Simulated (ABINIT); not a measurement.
**WO3 (P6/mmm): G0W0 with ABINIT, start to end**

Wanted: ground state, empty states, screening and self-energy for WO3 (P6/mmm).

Calculated with ABINIT 10.8.3; PBEsol and many-body steps on it, plane waves.

### 1. Set-up

Symmetry: P6/mmm, No. 191, hexagonal system. The conventional cell has a = 7.298 Å, b = 7.298 Å, c = 3.899 Å, α = 90.00°, β = 90.00°, γ = 120.00°. W has 6 O at 1.89 to 1.95 Å nearest. Nearest to O lie 2 W at 1.95 Å. Nearest to O lie 2 W at 1.89 Å. Farther neighbours and most contacts between anions are not listed.

The cell and positions come from the Crystallography Open Database and are kept as given unless a step says otherwise. Spin-orbit coupling is left out unless a step names it.

### 2. Ground state

This step: ABINIT 10.8.3; DFT, PBEsol, plane waves, norm-conserving pseudopotentials.

The ground-state density comes first.

The input, run.abi:

```
acell 3*1.0 Angstrom
rprim 
  7.297999999989 0.000000000003 0.000000000000
  -3.648999999997 6.320253396808 0.000000000000
  0.000000000000 0.000000000000 3.899000000000
ntypat 2
znucl 74 8
natom 12
typat 1 1 1 2 2 2 2 2 2 2 2 2
xred 
  0.500000000000 0.000000000000 0.000000000000
  0.500000000000 0.500000000000 0.000000000000
  0.000000000000 0.500000000000 0.000000000000
  0.500000000000 0.000000000000 0.500000000000
  0.500000000000 0.500000000000 0.500000000000
  0.000000000000 0.500000000000 0.500000000000
  0.212000000000 0.424000000000 0.000000000000
  0.788000000000 0.212000000000 0.000000000000
  0.576000000000 0.788000000000 0.000000000000
  0.788000000000 0.576000000000 0.000000000000
  0.212000000000 0.788000000000 0.000000000000
  0.424000000000 0.212000000000 0.000000000000
pp_dirpath "pseudos"
pseudos "W.upf, O.upf"
ecut 36
ngkpt 3 3 4
nshiftk 1
shiftk 0 0 0
kptopt 1
chksymbreak 0
nband 58
occopt 1
tolvrs 1e-08
nstep 60
prtwf 0
optforces 0
optstress 0
indata_prefix "in"
outdata_prefix "out"
tmpdata_prefix "tmp"
```

The run is started by

```bash
$ OMP_NUM_THREADS=1 mpirun -n 4 abinit run.abi > log
```

Numbers of over 12 decimals in the logs are rounded to 6 here.

What it wrote:

```text
.Version 10.8.3 of ABINIT. v10.8.2 released Aug 2026.

 Symmetries : space group P6/m m m (#191); Bravais hP (primitive hexag.)
================================================================================
 Values of the parameters that define the memory need of the present run
     intxc =       0    ionmov =       0      iscf =       7    lmnmax =       8
     lnmax =       8     mgfft =      80  mpssoang =       4    mqgrid =    3226
     natom =      12  nloc_mem =       1    nspden =       1   nspinor =       1
    nsppol =       1      nsym =      24    n1xccc =    2501    ntypat =       2
    occopt =       1   xclevel =       2
-    mband =          58        mffmem =           1         mkmem =           3
       mpw =       12538          nfft =      256000          nkpt =           9
================================================================================
  Rough estimation (10% accuracy) of disk space for files :
================================================================================

--------------------------------------------------------------------------------
------------- Echo of variables that govern the present computation ------------
--------------------------------------------------------------------------------
 -outvars: echo values of preprocessed input variables --------
            acell      1.8897261259E+00  1.8897261259E+00  1.8897261259E+00 Bohr

      chksymbreak           0
             ecut      3.60000000E+01 Hartree
-          fftalg         312

              ixc     -116133
              kpt      0.00000000E+00  0.00000000E+00  0.00000000E+00
                       3.33333333E-01  0.00000000E+00  0.00000000E+00
                       3.33333333E-01  3.33333333E-01  0.00000000E+00
                       0.00000000E+00  0.00000000E+00  2.50000000E-01
                       3.33333333E-01  0.00000000E+00  2.50000000E-01
                       3.33333333E-01  3.33333333E-01  2.50000000E-01
                       0.00000000E+00  0.00000000E+00  5.00000000E-01
                       3.33333333E-01  0.00000000E+00  5.00000000E-01
                       3.33333333E-01  3.33333333E-01  5.00000000E-01
         kptrlatt        3    0    0      0    3    0      0    0    4
          kptrlen      2.94721687E+01
P           mkmem           3
            natom          12
            nband          58
            ngfft          80      80      40
             nkpt           9
            nstep          60
             nsym          24
           ntypat           2
              occ      2.000000  2.000000  2.000000  2.000000  2.000000  2.000000
                       2.000000  2.000000  2.000000  2.000000  2.000000  2.000000
                       2.000000  2.000000  2.000000  2.000000  2.000000  2.000000
                       2.000000  2.000000  2.000000  2.000000  2.000000  2.000000
                       2.000000  2.000000  2.000000  2.000000  2.000000  2.000000
                       2.000000  2.000000  2.000000  2.000000  2.000000  2.000000
                       2.000000  2.000000  2.000000  2.000000  2.000000  2.000000
                       2.000000  2.000000  2.000000  2.000000  2.000000  2.000000
                       0.000000  0.000000  0.000000  0.000000  0.000000  0.000000
                       0.000000  0.000000  0.000000  0.000000
        optforces           0
        optstress           0
            prtwf           0
            rprim      7.2980000000E+00  3.0000000000E-12  0.0000000000E+00
                      -3.6490000000E+00  6.3202533968E+00  0.0000000000E+00
                       0.0000000000E+00  0.0000000000E+00  3.8990000000E+00
          spgroup         191

           tolvrs      1.00000000E-08

             xred      5.0000000000E-01  1.0777433924E-29  0.0000000000E+00
[...]
znucl       74.00000    8.00000

================================================================================

 chkinp: Checking input parameters for consistency.

================================================================================
== DATASET  1 ==================================================================
-   mpi_nproc: 4, omp_nthreads: 1 (-1 if OMP is not activated)

--- !DatasetInfo
iteration_state: {dtset: 1, }
dimensions: {natom: 12, nkpt: 9, mband: 58, nsppol: 1, nspinor: 1, nspden: 1, mpw: 12538, }
cutoff_energies: {ecut:  36.0, pawecutdg:  -1.0, }
electrons: {nelect:   9.60000000E+01, charge:   0.00000000E+00, occopt:   1.00000000E+00, tsmear:   1.00000000E-02, }

 Real(R)+Recip(G) space primitive vectors, cartesian coordinates (Bohr,Bohr^-1):
 R(1)= 13.7912213  0.0000000  0.0000000  G(1)=  0.0725099  0.0418636  0.0000000
 R(2)= -6.8956106 11.9435480  0.0000000  G(2)=  0.0000000  0.0837272  0.0000000
 R(3)=  0.0000000  0.0000000  7.3680422  G(3)=  0.0000000  0.0000000  0.1357213
 Unit cell volume ucvol=  1.2136353E+03 bohr^3
 Angles (23,13,12)=  9.00000000E+01  9.00000000E+01  1.20000000E+02 degrees

 getcut: wavevector=  0.0000  0.0000  0.0000  ngfft=  80  80  40
         ecut(hartree)=     36.000   => boxcut(ratio)=   2.00998

--- Pseudopotential description ------------------------------------------------
- W Generated using ONCVPSP code by D. R. Hamann
- 74.00000  14.00000  180301                  znucl, zion, pspdat
[...]
--------------------------------------------------------------------------------

_setup2: Arith. and geom. avg. npw (full set) are   12521.028   12521.018

================================================================================

--- !BeginCycle
iteration_state: {dtset: 1, }
solver: {iscf: 7, nstep: 60, nline: 4, wfoptalg: 0, }
tolerances: {tolvrs: 1.00E-08, }

     iter   Etot(hartree)      deltaE(h)  residm     vres2
 ETOT  1  -374.31464690034    -3.743E+02 1.284E-01 4.826E+03
 ETOT  2  -369.94285697045     4.372E+00 5.038E-02 2.145E+04
 ETOT  3  -375.97145172014    -6.029E+00 3.376E-02 5.283E+02
 ETOT  4  -376.02802059840    -5.657E-02 3.027E-02 2.511E+02
 ETOT  5  -376.03779872848    -9.778E-03 5.865E-03 1.869E+02
 ETOT  6  -376.06862651221    -3.083E-02 1.527E-02 1.693E+01
 ETOT  7  -376.07171802127    -3.092E-03 1.281E-02 7.096E-01
 ETOT  8  -376.07178320415    -6.518E-05 5.563E-03 4.934E-02
 ETOT  9  -376.07178440826    -1.204E-06 1.768E-03 2.684E-02
 ETOT 10  -376.07178601416    -1.606E-06 5.033E-03 4.426E-03
 ETOT 11  -376.07178624589    -2.317E-07 1.451E-03 2.623E-04
 ETOT 12  -376.07178625477    -8.874E-09 3.437E-03 1.339E-05
 ETOT 13  -376.07178625768    -2.912E-09 8.737E-04 4.363E-07
 ETOT 14  -376.07178625768     1.705E-13 1.818E-03 3.846E-08
 ETOT 15  -376.07178625763     4.400E-11 4.304E-04 5.611E-09

 At SCF step   15       vres2   =  5.61E-09 < tolvrs=  1.00E-08 =>converged.

--- !ResultsGS
iteration_state: {dtset: 1, }
comment   : Summary of ground state results
lattice_vectors:
- [ 13.7912213,   0.0000000,   0.0000000, ]
- [ -6.8956106,  11.9435480,   0.0000000, ]
- [  0.0000000,   0.0000000,   7.3680422, ]
lattice_lengths: [  13.79122,   13.79122,    7.36804, ]
lattice_angles: [ 90.000,  90.000, 120.000, ] # degrees, (23, 13, 12)
lattice_volume:   1.2136353E+03
convergence: {deltae:  4.400E-11, res2:  5.611E-09, residm:  4.304E-04, diffor:  0.000E+00, }
etotal    :  -3.76071786E+02
entropy   :   0.00000000E+00
fermie    :   1.03723736E-01
cartesian_stress_tensor: null
pressure_GPa: null
xred      :
- [  5.0000E-01,   1.0777E-29,   0.0000E+00,  W]
- [  5.0000E-01,   5.0000E-01,   0.0000E+00,  W]
- [  1.8096E-17,   5.0000E-01,   0.0000E+00,  W]
- [  5.0000E-01,   1.0777E-29,   5.0000E-01,  O]
- [  5.0000E-01,   5.0000E-01,   5.0000E-01,  O]
- [  1.8096E-17,   5.0000E-01,   5.0000E-01,  O]
- [  2.1200E-01,   4.2400E-01,   0.0000E+00,  O]
- [  7.8800E-01,   2.1200E-01,   0.0000E+00,  O]
- [  5.7600E-01,   7.8800E-01,   0.0000E+00,  O]
- [  7.8800E-01,   5.7600E-01,   0.0000E+00,  O]
- [  2.1200E-01,   7.8800E-01,   0.0000E+00,  O]
- [  4.2400E-01,   2.1200E-01,   0.0000E+00,  O]
cartesian_forces: null
force_length_stats: {min: null, max: null, mean: null, }

 Integrated electronic density in atomic spheres:
 ------------------------------------------------
 Atom  Sphere_radius  Integrated_density
[...]
================================================================================

 ----iterations are completed or convergence reached----

 Mean square residual over all n,k,spin=   16.579E-07; max=  43.037E-05
 reduced coordinates (array xred) for   12 atoms
[...]
0.788000000000      0.212000000000      0.000000000000
       0.576000000000      0.788000000000      0.000000000000
       0.788000000000      0.576000000000      0.000000000000
       0.212000000000      0.788000000000      0.000000000000
       0.424000000000      0.212000000000      0.000000000000
 rms dE/dt=  0.0000E+00; max dE/dt=  0.0000E+00; dE/dt below (all hartree)
    1       0.000000000000      0.000000000000      0.000000000000
    2       0.000000000000      0.000000000000      0.000000000000
    3       0.000000000000      0.000000000000      0.000000000000
    4       0.000000000000      0.000000000000      0.000000000000
    5       0.000000000000      0.000000000000      0.000000000000
    6       0.000000000000      0.000000000000      0.000000000000
    7       0.000000000000      0.000000000000      0.000000000000
    8       0.000000000000      0.000000000000      0.000000000000
    9       0.000000000000      0.000000000000      0.000000000000
[...]
cartesian coordinates (angstrom) at end:
[...]
8      4.977236     1.339894     0.000000
    9      1.328236     4.980360     0.000000
   10      3.649000     3.640466     0.000000
   11     -1.328236     4.980360     0.000000
   12      2.320764     1.339894     0.000000
 length scales=  1.889726125908  1.889726125908  1.889726125908 bohr
              =  1.000000000000  1.000000000000  1.000000000000 angstroms
 prteigrs : about to open file out_EIG
 Fermi (or HOMO) energy (hartree) =   0.10372   Average Vxc (hartree)=  -0.34609
 Eigenvalues (hartree) for nkpt=   9  k points:
 kpt#   1, nband= 58, wtk=  0.02778, kpt=  0.0000  0.0000  0.0000 (reduced coord)
  -2.64637   -2.64630   -2.64630   -1.33570   -1.33517   -1.33517   -1.33218   -1.33071
  -1.33071   -1.32811   -1.32782   -1.32782   -0.57665   -0.55710   -0.55710   -0.52974
  -0.52974   -0.52911   -0.50146   -0.49825   -0.49825   -0.16296   -0.15650   -0.15650
  -0.11240   -0.04250   -0.03457   -0.03457   -0.01745   -0.00531   -0.00136   -0.00031
  -0.00031    0.00774    0.00774    0.01153    0.01153    0.04389    0.04389    0.04875
   0.05449    0.05449    0.05762    0.05762    0.06376    0.06986    0.07144    0.07144
   0.12401    0.12838    0.12838    0.19188    0.19188    0.25311    0.25710    0.25710
   0.26325    0.31882
 prteigrs : prtvol=0 or 1, do not print more k-points.

--- !EnergyTerms
iteration_state     : {dtset: 1, }
comment             : Components of total free energy in Hartree
kinetic             :  1.59093000791175E+02
hartree             :  1.42870250190277E+02
xc                  : -8.60797960546327E+01
Ewald energy        : -1.79535367267730E+02
psp_core            :  7.16679936732552E+00
local_psp           : -4.34411794388769E+02
non_local_psp       :  1.48251211047203E+01
total_energy        : -3.76071786257635E+02
total_energy_eV     : -1.02334346320725E+04
band_energy         : -5.01937622821300E+01

== END DATASET(S) ==============================================================
================================================================================

 -outvars: echo values of variables after computation  --------
           etotal     -3.7607178626E+02
            nband          58
             nkpt           9
          spgroup         191
 [... the other variables as echoed above ...]

 Calculation completed.
```

The job ended after 3.2 min (4 MPI ranks of Arm Neoverse V1, shared host; peak memory 0.58 GiB; 13 min of CPU time).

Numbers from this step:

```yaml
total_energy: -10233.4346 eV
gap: 0.5521 eV
k_of_the_valence_top: 0, 0, 0.5
k_of_the_conduction_bottom: 0, 0, 0
least_direct_gap: 1.431 eV
```

The gap is indirect, with the least direct gap 0.88 eV higher.

[end of part 1 of 3]

[Paths, hosts, dates, memory and timing lines, banners, echoed tables and standing remarks are left out of the program output.]

[Logs are printed without paths, hosts, clocks, repeated set-up lines and the standing remarks that a program may print on its own settings, such as how far it seeks lower states.]

[Runs of the session that timed out or met a known fault of the program may be left out.]

[Hosts, paths, dates, database ids (printed as entryN), source tags and the programs' standing remarks are cut or masked in the printed files.]

[G0W0 gaps are taken among the corrected bands and points alone; a level outside them can change the order at an edge.]

[Where the unnamed code stands beside ABINIT at settings called matched, ABINIT's density can come from a denser mesh and the files from another edition; pairs whose starting gaps differed by over 0.03 eV were left out, so agreement reads better than it is.]
